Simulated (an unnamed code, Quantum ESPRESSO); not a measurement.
# TePd (P6_3/mmc): zone-centre phonons

Which modes does TePd (P6_3/mmc) have at the zone centre?

Method: DFT LDA, scalar-relativistic, plane waves, GBRV ultrasoft pseudopotentials, in Quantum ESPRESSO 7.5.

This is a report of a sequence of runs, with most program output left out.

In doubt: a PseudoDojo file used here is known to give poor structures and forces (step 9), which bears on pressures, cells, forces and phonons.

## (1) Starting point

Symmetry: P6_3/mmc, No. 194, hexagonal system. The conventional cell has a = 4.152 Å, b = 4.152 Å, c = 5.672 Å, α = 90.00°, β = 90.00°, γ = 120.00°. Nearest to Te lie 6 Pd at 2.79 Å. Nearest to Pd lie 6 Te at 2.79 Å and 2 Pd at 2.84 Å. Farther neighbours and most contacts between anions are not listed.

As a file:

```cif
data_structure
_symmetry_space_group_name_H-M 'P 1'
_symmetry_Int_Tables_number 1
_cell_length_a 4.1521
_cell_length_b 4.1521
_cell_length_c 5.6719
_cell_angle_alpha 90.000
_cell_angle_beta 90.000
_cell_angle_gamma 120.000
_cell_volume 84.68
loop_
_atom_site_label
_atom_site_type_symbol
_atom_site_fract_x
_atom_site_fract_y
_atom_site_fract_z
_atom_site_occupancy
Te1 Te 0.33333 0.66667 0.25000 1
Te2 Te 0.66667 0.33333 0.75000 1
Pd3 Pd 0.00000 0.00000 0.00000 1
Pd4 Pd 0.00000 0.00000 0.50000 1
```

## (2) A first look

A cheap run with smearing and empty bands tells whether the crystal has a gap, which decides between fixed occupations and smearing later on.

Contents of probe.in:

```
&CONTROL
  calculation = 'scf'
  prefix      = 'x'
  outdir      = './tmp'
  pseudo_dir  = './pseudo'
  tprnfor     = .true.
  tstress     = .true.
  verbosity   = 'high'
/
&SYSTEM
  ibrav       = 4
  celldm(1)   = 7.84633184
  celldm(3)   = 1.36603165
  nat         = 4
  ntyp        = 2
  ecutwfc     = 40.0
  ecutrho     = 240.0
  occupations = 'smearing'
  smearing    = 'gaussian'
  degauss     = 0.01
/
&ELECTRONS
  conv_thr         = 1.0d-07
  mixing_beta      = 0.7
  electron_maxstep = 100
/
ATOMIC_SPECIES
 Te    127.6000  Te.upf
 Pd    106.4200  Pd.upf
ATOMIC_POSITIONS crystal
 Te     0.333333330   0.666666670   0.250000000
 Te     0.666666670   0.333333330   0.750000000
 Pd     0.000000000   0.000000000   0.000000000
 Pd     0.000000000   0.000000000   0.500000000
K_POINTS automatic
 6 6 4 0 0 0
```

Command:

```bash
$ OMP_NUM_THREADS=1 mpirun -n 8 pw.x -nk 8 -in probe.in > probe.out
```

Read from the output:

```yaml
volume_per_atom: 21.17 Å³
pressure: -2.208 GPa
gap_on_the_k_mesh: 0 eV
```

No gap opens on this mesh, so smearing is kept; the start stands at -2.2 GPa.

## (3) Relaxation

The relaxation runs at a cutoff a fifth above that of the response, since stress converges more slowly with the basis than frequencies do. Forces and stress are brought to rest with tight thresholds.

Contents of relax.in:

```
&CONTROL
  calculation   = 'vc-relax'
  prefix        = 'x'
  outdir        = './tmp'
  pseudo_dir    = './pseudo'
  tprnfor       = .true.
  tstress       = .true.
  forc_conv_thr = 2.0d-05
  etot_conv_thr = 1.0d-07
  nstep         = 40
/
&SYSTEM
  ibrav       = 4
  celldm(1)   = 7.84633184
  celldm(3)   = 1.36603165
  nat         = 4
  ntyp        = 2
  ecutwfc     = 48
  ecutrho     = 288.0
  occupations = 'smearing'
  smearing    = 'mv'
  degauss     = 0.02
/
&ELECTRONS
  conv_thr         = 1.0d-11
  mixing_beta      = 0.7
  electron_maxstep = 100
/
&IONS
/
&CELL
  press_conv_thr = 0.2
/
ATOMIC_SPECIES
 Te    127.6000  Te.upf
 Pd    106.4200  Pd.upf
ATOMIC_POSITIONS crystal
 Te     0.333333330   0.666666670   0.250000000
 Te     0.666666670   0.333333330   0.750000000
 Pd     0.000000000   0.000000000   0.000000000
 Pd     0.000000000   0.000000000   0.500000000
K_POINTS automatic
 12 12 8 0 0 0
```

Command:

```bash
$ OMP_NUM_THREADS=1 mpirun -n 8 pw.x -nk 8 -in relax.in > relax.out
```

The steps of the relaxation:

```tsv
step	energy less that of the first step (eV)	largest force (eV/Å)	volume (Å³)
1	0.0000	0.0000	84.68
2	-0.0107	0.0000	83.69
3	-0.0135	0.0000	82.98
4	-0.0140	0.0000	82.95
5	-0.0147	0.0000	82.97
6	-0.0151	0.0000	83.03
7	-0.0152	0.0000	83.06
8	-0.0152	0.0000	83.06
9	-0.0141	0.0000	83.06
```

```tsv
conventional cell, symmetrised	before	after	change
a (Å)	4.152	4.147	-0.1 %
b (Å)	4.152	4.147	-0.1 %
c (Å)	5.672	5.578	-1.7 %
volume (Å³/atom)	21.17	20.77	-1.9 %
```

Final coordinates:

```cif
data_structure
_symmetry_space_group_name_H-M 'P 1'
_symmetry_Int_Tables_number 1
_cell_length_a 4.1468
_cell_length_b 4.1468
_cell_length_c 5.5776
_cell_angle_alpha 90.000
_cell_angle_beta 90.000
_cell_angle_gamma 120.000
_cell_volume 83.06
loop_
_atom_site_label
_atom_site_type_symbol
_atom_site_fract_x
_atom_site_fract_y
_atom_site_fract_z
_atom_site_occupancy
Te1 Te 0.33333 0.66667 0.25000 1
Te2 Te 0.66667 0.33333 0.75000 1
Pd3 Pd 0.00000 0.00000 0.00000 1
Pd4 Pd 0.00000 0.00000 0.50000 1
```

The last row of the table of steps is pw.x's closing run on a basis chosen anew for the final cell, so its energy can jump.

Read from the output:

| Quantity | Value |
| --- | --- |
| volume per atom | 20.77 Å³ |
| pressure | -0.009667 GPa |

The volume changes by -1.9 % from the cell with which this run began.

## (4) Self-consistent run for the response

The response is built on this ground state, so it is converged far tighter than an energy would need. Smearing stays on, as the first look found no gap above 0.3 eV.

Contents of scf.in:

```
&CONTROL
  calculation = 'scf'
  prefix      = 'x'
  outdir      = './tmp'
  pseudo_dir  = './pseudo'
  tprnfor     = .true.
  tstress     = .true.
/
&SYSTEM
  ibrav       = 4
  celldm(1)   = 7.83640352
  celldm(3)   = 1.3450238
  nat         = 4
  ntyp        = 2
  ecutwfc     = 40.0
  ecutrho     = 240.0
  occupations = 'smearing'
  smearing    = 'mv'
  degauss     = 0.02
/
&ELECTRONS
  conv_thr         = 1.0d-12
  mixing_beta      = 0.7
  electron_maxstep = 100
/
ATOMIC_SPECIES
 Te    127.6000  Te.upf
 Pd    106.4200  Pd.upf
ATOMIC_POSITIONS crystal
 Te     0.333333333   0.666666667   0.250000000
 Te     0.666666667   0.333333333   0.750000000
 Pd     0.000000000   0.000000000   0.000000000
 Pd     0.000000000   0.000000000   0.500000000
K_POINTS automatic
 12 12 8 0 0 0
```

Command:

```bash
$ OMP_NUM_THREADS=1 mpirun -n 8 pw.x -nk 8 -in scf.in > scf.out
```

Read from the output:

```yaml
pressure: 0.1070 GPa
```

The cell stands at 0.11 GPa, close enough for phonons.

## (5) Linear response at Γ

At q = 0 one unit cell holds all displacements; symmetry groups them into irreducible representations that are solved one by one. With smeared occupations no response to a homogeneous field can be asked.

Contents of ph.in:

```
phonons
&INPUTPH
  prefix       = 'x'
  outdir       = './tmp'
  fildyn       = 'g.dyn'
  tr2_ph       = 1.0d-18
  alpha_mix(1) = 0.4
  nmix_ph      = 8
/
0.000000000000 0.000000000000 0.000000000000
```

Command:

```bash
$ OMP_NUM_THREADS=1 mpirun -n 8 ph.x -nk 8 -in ph.in > ph.out
```

Numbers from this step:

```
largest acoustic frequency at the zone centre before the sum rule : -4.79 cm⁻¹
highest optical zone-centre mode (no LO-TO term)                  : 192.1 cm⁻¹
lowest optical zone-centre mode                                   : 85.25 cm⁻¹
```

The acoustic modes at Γ come out as far as 4.8 cm⁻¹ from zero, where they should vanish, a small numerical error.

## (6) Zone-centre analysis

A rigid shift of the crystal must cost nothing, but grids and finite bases break this; the acoustic sum rule is imposed before the matrix is diagonalised again.

Contents of dynmat.in:

```
&INPUT
  fildyn = 'g.dyn'
  asr    = 'crystal'
  fileig = 'dynmat.eig'
/
```

Command:

```bash
$ dynmat.x -in dynmat.in > dynmat.out
```

Unit eigenvectors of the mass-weighted matrix after the sum rule; no LO-TO term. Modes at Γ, with each element's share of the kinetic energy:

```tsv
mode	frequency (cm⁻¹)	symmetry	Te %	Pd %
1	0.0	acoustic	55	45
2	0.0	acoustic	55	45
3	0.0	acoustic	55	45
4	85.2	E2u	0	100
5	85.2	E2u	0	100
6	114.2	E2g	100	0
7	114.2	E2g	100	0
8	124.0	A2u	45	55
9	131.7	B1g	100	0
10	143.1	E1u	45	55
11	143.1	E1u	45	55
12	192.1	B2u	0	100
```

Displacements in mode 4 (85.2 cm⁻¹), the largest set to 1:
```
Te1  0.00  0.00  0.00
Te2  0.00  0.00  0.00
Pd3  1.00 -0.81  0.00
Pd4 -1.00  0.81  0.00
```

Displacements in mode 10 (143.1 cm⁻¹), the largest set to 1:
```
Te1  0.04 -0.83  0.00
Te2  0.04 -0.83  0.00
Pd3 -0.05  1.00  0.00
Pd4 -0.05  1.00  0.00
```

The rule moves no optical mode by more than 0.1 cm⁻¹.

## (7) Sum rules set otherwise (asr simple)

The rule can be imposed in more than one way; the choices should agree where the raw error is small.

Contents of dynmat.in:

```
&INPUT
  fildyn = 'g.dyn'
  asr    = 'simple'
  fileig = 'dynmat.eig'
/
```

Command:

```bash
$ dynmat.x -in dynmat.in > dynmat.out
```

This step gave:

```
lowest optical zone-centre mode : 85.36 cm⁻¹
```

Zone-centre frequencies as printed; negative means imaginary. Modes:

```tsv
mode	frequency (cm⁻¹)
1	0
2	0
3	0
4	85.36
5	85.36
6	114.3
7	114.3
8	124
9	131.8
10	143.2
11	143.2
12	192.1
```

Against the first rule no mode moves by more than 0.2 cm⁻¹.

## (8) Sum rules set otherwise: a sum rule for molecules or wires on a crystal

This rule also removes rotations, which suits wires and not a crystal; it is tried to see the harm.

Contents of dynmat.in:

```
&INPUT
  fildyn = 'g.dyn'
  asr    = 'one-dim'
  fileig = 'dynmat.eig'
/
```

Command:

```bash
$ dynmat.x -in dynmat.in > dynmat.out
```

The run ended normally, but on settings that are not sound.

The fault: a sum rule for molecules or wires on a crystal; 1 optical mode is projected out to zero frequency, as if it were a rotation.

For a crystal the rule has to be 'simple' or 'crystal'.

Zone-centre frequencies as printed; negative means imaginary. Modes:

```tsv
mode	frequency (cm⁻¹)
1	0
2	0
3	0
4	0
5	85.25
6	85.25
7	114.2
8	124
9	126
10	131.7
11	143.1
12	192.1
```

## (9) Cross-check with the unnamed code

The same cell goes through another code, with its own cutoff. The potentials differ. Its k mesh is centred on Γ.

This step: DFT LDA, scalar-relativistic, plane waves, PseudoDojo norm-conserving pseudopotentials (unnamed code).

Contents of input.yaml:

```yaml
crystal:
  lattice:
    - [4.1468461602, 0.0, 0.0]
    - [-2.0734230812, 3.5912741198, 0.0]
    - [0.0, 0.0, 5.5776067848]
  atoms:
    - { symbol: Te, position: [0.3333333333, 0.6666666667, 0.25] }
    - { symbol: Te, position: [0.6666666667, 0.3333333333, 0.75] }
    - { symbol: Pd, position: [0.0, 0.0, 0.0] }
    - { symbol: Pd, position: [0.0, 0.0, 0.5] }
kpoints:
  mp_grid: { grid: [12, 12, 8] }
hamiltonian:
  xc: lda
  pseudopotentials: { kind: nc, accuracy: standard }
scf:
  occupations: { method: cold, width: 0.27211 }
output:
  eigenvalues: true
phonons:
  method: dfpt
```

Command:

```bash
$ dft run input.yaml --threads 8 --pin off --max-ram 16384MiB --backend cpu --events-out ev --progress --plain --runs-dir out
```

Run time: 3.4 min. Hardware: 8 threads; peak memory 10 GiB; 26 min of CPU time.

Numbers from this step:

- sum-rule residual before enforcement: 2.23e-4 eV/Å²
- highest optical zone-centre mode (no LO-TO term): 187.6 cm⁻¹
- lowest optical zone-centre mode: 76.36 cm⁻¹

## (10) The two compared: QE GBRV and the unnamed code, PseudoDojo

Numbers from this step:

- root-mean-square difference: 7.86 cm⁻¹
- largest difference: 10.41 cm⁻¹

Frequencies side by side, by row:

```tsv
q (reciprocal lattice)	mode	QE GBRV (cm⁻¹)	unnamed code, PseudoDojo (cm⁻¹)
0 0 0	1	0	0
0 0 0	2	0	0
0 0 0	3	0	0
0 0 0	4	85.25	76.36
0 0 0	5	85.25	76.36
0 0 0	6	114.2	107.4
0 0 0	7	114.2	107.4
0 0 0	8	124	116.4
0 0 0	9	131.7	128.5
0 0 0	10	143.1	132.7
0 0 0	11	143.1	132.7
0 0 0	12	192.1	187.6
```

At the zone centre the largest difference (acoustic modes at Γ apart) is 5 % of the highest mode.

## (11) A second program

The same cell goes through another code, with its own cutoff. It uses its own PAW datasets, so the potentials differ. Its k mesh is centred on Γ.

This step: DFT LDA, scalar-relativistic, plane waves, PAW (unnamed code).

input.yaml, as its differences from that of step 9:

```diff
@@ -14,3 +14,2 @@
   xc: lda
-  pseudopotentials: { kind: nc, accuracy: standard }
 scf:
```

Wall time 60 s (8 threads); peak memory 3.3 GiB.

Read from the output:

```
sum-rule residual before enforcement             : 1.01e-4 eV/Å²
highest optical zone-centre mode (no LO-TO term) : 186.8 cm⁻¹
lowest optical zone-centre mode                  : 76.16 cm⁻¹
```

## (12) Side by side: QE GBRV and the unnamed code, PAW

Numbers from this step:

```
root-mean-square difference : 8.17 cm⁻¹
largest difference          : 10.83 cm⁻¹
```

Frequencies side by side, by row:

```tsv
q (reciprocal lattice)	mode	QE GBRV (cm⁻¹)	unnamed code, PAW (cm⁻¹)
0 0 0	1	0	0
0 0 0	2	0	0
0 0 0	3	0	0
0 0 0	4	85.25	76.16
0 0 0	5	85.25	76.16
0 0 0	6	114.2	107.1
0 0 0	7	114.2	107.1
0 0 0	8	124	116.3
0 0 0	9	131.7	128.4
0 0 0	10	143.1	132.3
0 0 0	11	143.1	132.3
0 0 0	12	192.1	186.8
```

At the zone centre the largest difference (acoustic modes at Γ apart) is 6 % of the highest mode.

## (13) What came out

- space group after relaxation: P6_3/mmc
- volume per atom: 20.8 Å³
- highest optical zone-centre mode (no LO-TO term): 192.1 cm⁻¹
- lowest optical zone-centre mode: 85.2 cm⁻¹
- imaginary optical modes at the zone centre (no q mesh in this session): none
- largest difference from the unnamed code, PseudoDojo: 10.4 cm⁻¹

**Reading.** At the LDA level the optical modes of TePd (P6_3/mmc) at the zone centre run from 85 to 192 cm⁻¹. Of the 9 optical modes, 4 are silent, 2 are Raman active alone and 3 are infrared active alone; inversion symmetry keeps the two sets apart. QE GBRV and the unnamed code, PseudoDojo differ by 7.9 cm⁻¹ in the root mean square and by 10.4 cm⁻¹ at most, 5.4 % of the highest mode compared (acoustic modes at Γ left out); the two use different potentials, and the cell was not relaxed for the second set. QE GBRV and the unnamed code, PAW differ by 8.2 cm⁻¹ in the root mean square and by 10.8 cm⁻¹ at most, 5.6 % of the highest mode compared (acoustic modes at Γ left out); the two use different potentials, and the cell was not relaxed for the second set. These are harmonic frequencies at zero temperature: anharmonic shifts and linewidths and thermal expansion are left out. Spin-orbit coupling is left out, which can matter for the heavy elements here. In a metal the frequencies hang on the k mesh and the smearing, most of all near Kohn anomalies. The LDA runs differ in the fit of the correlation energy, Perdew-Zunger in some and Perdew-Wang in others.

[Host names and launcher messages were left out of these logs when they were recorded.]

[Logs are printed without paths, hosts, clocks, repeated set-up lines and the standing remarks that a program may print on its own settings, such as how far it seeks lower states.]

[Hosts, paths, dates, database ids (printed as entryN), source tags and the programs' standing remarks are cut or masked in the printed files.]
